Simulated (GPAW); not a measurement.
## Dielectric function and optical constants of TePb

Aim: the dielectric function of TePb, and the optical constants that follow from it.

Method: DFT, PBE, plane-wave PAW (GPAW data sets), scalar-relativistic, RPA, optical limit, in GPAW 26.7.0.

### Step 1. Set-up

The structure is cubic, space group Fm-3m (No. 225). The conventional cell has a = 6.462 Å, b = 6.462 Å, c = 6.462 Å, α = 90.00°, β = 90.00°, γ = 90.00°. Nearest to Pb lie 6 Te at 3.23 Å. Nearest to Te lie 6 Pb at 3.23 Å. Farther neighbours and most contacts between anions are not listed.

As a file:

```
Pb Te
1.0
     0.00000    3.23100    3.23100
     3.23100    0.00000    3.23100
     3.23100    3.23100    0.00000
Pb Te
1 1
Cartesian
  0.0000 0.0000 0.0000
  3.2310 3.2310 3.2310
```

### Step 2. Dielectric function, RPA

Local fields let the induced charge screen the field inside the cell, which as a rule lowers ε, most along directions where the density is uneven.

File df.py:

```python
from gpaw.response.df import DielectricFunction

df = DielectricFunction('full.gpw', frequencies={'type': 'nonlinear', 'domega0': 0.03, 'omega2': 8},
                        ecut=50,
                        eta=0.15,
                        nbands=42,
                        txt='df.txt')
for direction in ['x']:
    df.get_dielectric_function(xc='RPA', direction=direction, filename=f'df_{direction}.csv')
```

Run with:

```
> OMP_NUM_THREADS=1 python df.py
```

Numbers of over 12 decimals in the logs are rounded to 6 here.

The log of the run:

```text
Using integrator: PointIntegrator
NonLinearFrequencyDescriptor(from 0.000 to 47.973 eV, 460 points)
Nonperiodic BCs:  [False False False]
Using integrator: PointIntegrator
NonLinearFrequencyDescriptor(from 0.000 to 47.973 eV, 460 points)
Nonperiodic BCs:  [False False False]

Calculating chi0 body with:
    Ground state adapter containing:
    Number of spins: 1
    Number of kpoints: 729
    Number of irreducible kpoints: 35
    Number of completely occupied states: 10
    Number of partially occupied states: 10

    Linear response parametrization:
    q_c: [0.0, 0.0, 0.0]
    Number of frequency points: 460
    Planewave cutoff: 50.0
    Number of bands: 42
    Number of planewaves: 59
    Broadening (eta): 0.15

Integrating chi0 body.

Symmetries of q_c:
    Direct symmetries (Uq -> q): 48
    Indirect symmetries (TUq -> q): 0
In total 48 allowed symmetries.

35 groups of equivalent kpoints. 95.198903% reduction.

Integral kind: spectral function

Calculating chi0 optical extensions with:
    Ground state adapter containing:
    Number of spins: 1
    Number of kpoints: 729
    Number of irreducible kpoints: 35
    Number of completely occupied states: 10
    Number of partially occupied states: 10

    Linear response parametrization:
    Number of frequency points: 460
    Planewave cutoff: 50.0
    Number of bands: 42
    Number of planewaves: 59
    Broadening (eta): 0.15
Integrating chi0 head and wings.

Symmetries of q_c:
    Direct symmetries (Uq -> q): 48
    Indirect symmetries (TUq -> q): 0
In total 48 allowed symmetries.

35 groups of equivalent kpoints. 95.198903% reduction.

Integral kind: spectral function wings
```

It took 10 s on 1 thread of AMD EPYC 7R13 (Zen 3), shared host; peak memory 0.3 GiB.

Numbers from this step:

| Property | Result |
| --- | --- |
| electronic dielectric constant ε∞, mean over x, y and z (by symmetry where fewer were run) | 26.96 |
| main peak of Im epsilon, first axis | 1.909 eV |

Some rows of df_x.csv (energy; Re and Im without local fields; Re and Im with them):

```text
0.000000, 29.168446, 0.000000, 26.961129, 0.000000
0.460735, 30.863015, 1.251561, 28.498823, 1.135106
0.943989, 37.623702, 5.042412, 34.573671, 4.570743
1.451455, 44.286114, 24.801215, 40.254602, 22.142948
1.984998, 1.645372, 65.108392, 5.364282, 60.264955
2.546682, -22.672867, 27.870441, -20.633320, 28.905322
3.138794, -11.704594, 10.116675, -11.588190, 10.215796
3.763875, -8.623805, 5.455329, -8.725588, 5.620249
4.424758, -4.409832, 3.189092, -4.831386, 3.139053
5.124608, -1.203933, 2.196307, -2.008672, 1.897813
5.866977, -0.024363, 3.938703, -0.630852, 2.888129
6.655862, -0.329760, 4.733264, -0.362437, 3.192340
7.495775, -2.834373, 3.366062, -2.023182, 3.183482
8.391833, -1.517017, 1.860205, -1.335015, 1.595043
9.349861, -1.251749, 1.567134, -1.043098, 1.231635
10.376517, -1.233985, 1.169340, -0.709774, 1.147399
11.479449, -0.750889, 0.803728, -0.456846, 0.784584
12.667487, -0.440205, 0.650314, -0.194838, 0.590351
13.950874, -0.154505, 0.392070, -0.038244, 0.366478
```

Values under the direct gap are tails of Lorentzian lines. Table of Im ε, E ∥ x by photon energy; read off at these points:

photon energy (eV), Im ε, E ∥ x and a bar:
```
     0.00        0.0 
     0.50        1.3 #
     1.00        5.3 ##
     1.50       23.7 ###########
     1.91       64.2 ##############################
     2.00       58.8 ###########################
     2.50       32.0 ###############
     3.00       11.5 #####
     3.50        7.4 ###
     4.00        3.9 ##
     4.50        3.0 #
     5.00        2.0 #
     5.50        2.2 #
     6.00        2.9 #
     6.50        3.0 #
     7.00        3.8 ##
     7.50        3.2 #
     8.00        2.2 #
     8.50        1.5 #
     9.00        1.6 #
     9.50        1.1 #
    10.00        1.4 #
    10.50        1.0 
    11.00        1.1 #
    11.50        0.8 
    12.00        0.7 
    12.50        0.6 
    13.00        0.5 
    13.50        0.6
```

Re ε, E ∥ x against photon energy:

```
photon energy (eV)  Re ε, E ∥ x
               0.0         27.0
               0.5         28.8
               1.0         35.9
               1.5         42.1
               2.0         3.59
               2.5        -20.3
               3.0        -13.8
               3.5        -9.40
               4.0        -6.52
               4.5        -4.57
               5.0        -2.65
               5.5        -1.12
               6.0       -0.337
               6.5       -0.777
               7.0       -0.846
               7.5        -2.03
               8.0        -1.54
               8.5        -1.17
               9.0        -1.09
               9.5       -0.790
              10.0       -0.755
              10.5       -0.648
              11.0       -0.686
              11.5       -0.458
              12.0       -0.228
              12.5       -0.287
              13.0       -0.154
              13.5      -0.0564
```

The reflectivity at normal incidence, E ∥ x has structure finer than the step of the table below, so its rows give means over 0.5 eV, whole bins alone (the curve runs from 0 to 14.0 eV). Peaks (eV: height): 2.78: 76.3, 7.73: 47.3, 10.45: 36.0, 11.18: 38.7, 12.42: 33.1, 13.86: 27.7.

Table of reflectivity at normal incidence, E ∥ x by photon energy; means over each step:

```
photon energy (eV)  reflectivity at normal incidence, E ∥ x (%)
               0.5                                         47.2
               1.0                                         51.6
               1.5                                         58.2
               2.0                                         67.2
               2.5                                         73.2
               3.0                                         73.3
               3.5                                         70.4
               4.0                                         69.8
               4.5                                         66.0
               5.0                                         56.0
               5.5                                         35.1
               6.0                                         28.3
               6.5                                         30.6
               7.0                                         33.8
               7.5                                         43.3
               8.0                                         44.0
               8.5                                         40.5
               9.0                                         38.3
               9.5                                         36.5
              10.0                                         32.7
              10.5                                         33.2
              11.0                                         34.5
              11.5                                         34.5
              12.0                                         27.2
              12.5                                         30.0
              13.0                                         25.9
              13.5                                         21.8
```

The loss function −Im 1/ε at q → 0, E ∥ x has structure finer than the step of the table below, so its rows give means over 0.5 eV, whole bins alone (the curve runs from 0 to 14.0 eV). Peaks (eV: height): 13.08: 2.14.

Values under the direct gap are tails of Lorentzian lines. The loss function −Im 1/ε at q → 0, E ∥ x by energy loss; means over each step:

energy loss (eV), loss function −Im 1/ε at q → 0, E ∥ x and a bar:
```
      0.5       0.00 
      1.0       0.00 
      1.5       0.01 
      2.0       0.02 
      2.5       0.02 
      3.0       0.04 #
      3.5       0.05 #
      4.0       0.07 #
      4.5       0.10 ##
      5.0       0.20 ###
      5.5       0.35 ######
      6.0       0.32 #####
      6.5       0.30 #####
      7.0       0.25 ####
      7.5       0.24 ####
      8.0       0.30 #####
      8.5       0.40 #######
      9.0       0.44 #######
      9.5       0.58 ##########
     10.0       0.59 ##########
     10.5       0.71 ############
     11.0       0.70 ############
     11.5       0.98 ################
     12.0       1.20 ####################
     12.5       1.33 ######################
     13.0       1.82 ##############################
     13.5       1.72 ############################
```

The refractive index n and extinction k by photon energy:

```
photon energy (eV)      n      k
               0.0   5.19      0
               0.5   5.37  0.119
               1.0   6.01  0.440
               1.5   6.72   1.76
               2.0   5.59   5.26
               2.5   2.96   5.40
               3.0   1.44   3.98
               3.5   1.14   3.27
               4.0  0.730   2.66
               4.5  0.677   2.24
               5.0  0.568   1.72
               5.5  0.825   1.34
               6.0   1.13   1.27
               6.5   1.07   1.39
               7.0   1.23   1.53
               7.5  0.930   1.70
               8.0  0.746   1.45
               8.5  0.617   1.25
               9.0  0.643   1.23
               9.5  0.527   1.03
              10.0  0.632   1.07
              10.5  0.528  0.963
              11.0  0.543  0.990
              11.5  0.470  0.824
              12.0  0.522  0.707
              12.5  0.427  0.685
              13.0  0.412  0.569
              13.5  0.518  0.570
```

From ε follow the optical constants at some laser and lamp lines:

```csv
wavelength (nm),n,k,R (%),1/α
1064,6.46,0.774,54.0,109 nm
532,4.03,5.484,70.9,7.7 nm
450,1.84,4.782,76.2,7.5 nm
365,1.21,3.426,70.9,8.5 nm
308,0.74,2.607,70.0,9.4 nm
248,0.57,1.726,58.2,11 nm
193,1.08,1.442,32.6,11 nm
```

Below the direct gap, k and the depth come from the tails of the Lorentzian lines, not from transitions.

### Step 3. Results

| Quantity | Value |
| --- | --- |
| electronic dielectric constant ε∞, mean over x, y and z (by symmetry where fewer were run) (RPA) | 27.0 |
| main peak of Im epsilon, first axis | 1.91 eV |

At this level (PBE, RPA) TePb has ε∞ = 27.0 and n = 5.69 at 1550 nm, and Im ε peaks at 1.9 eV. Local fields change the static value along x from 29.17 to 26.96 (-8 %). Excitons and phonon-assisted transitions are missing; PBE gaps are as a rule too small, which pulls the onset down and ε∞ up, while the missing spin-orbit coupling works the other way with such heavy atoms. Spin-orbit coupling is left out although heavy atoms are present. The sum runs over mesh points, so small or evenly spaced maxima can still be ripples of the mesh.

[Machine, clock and banner lines and Python warnings are left out of the logs.]

[Logs are printed without paths, hosts, clocks, repeated set-up lines and the standing remarks that a program may print on its own settings, such as how far it seeks lower states.]

[Hosts, paths, dates, database ids (printed as entryN), source tags and the programs' standing remarks are cut or masked in the printed files.]
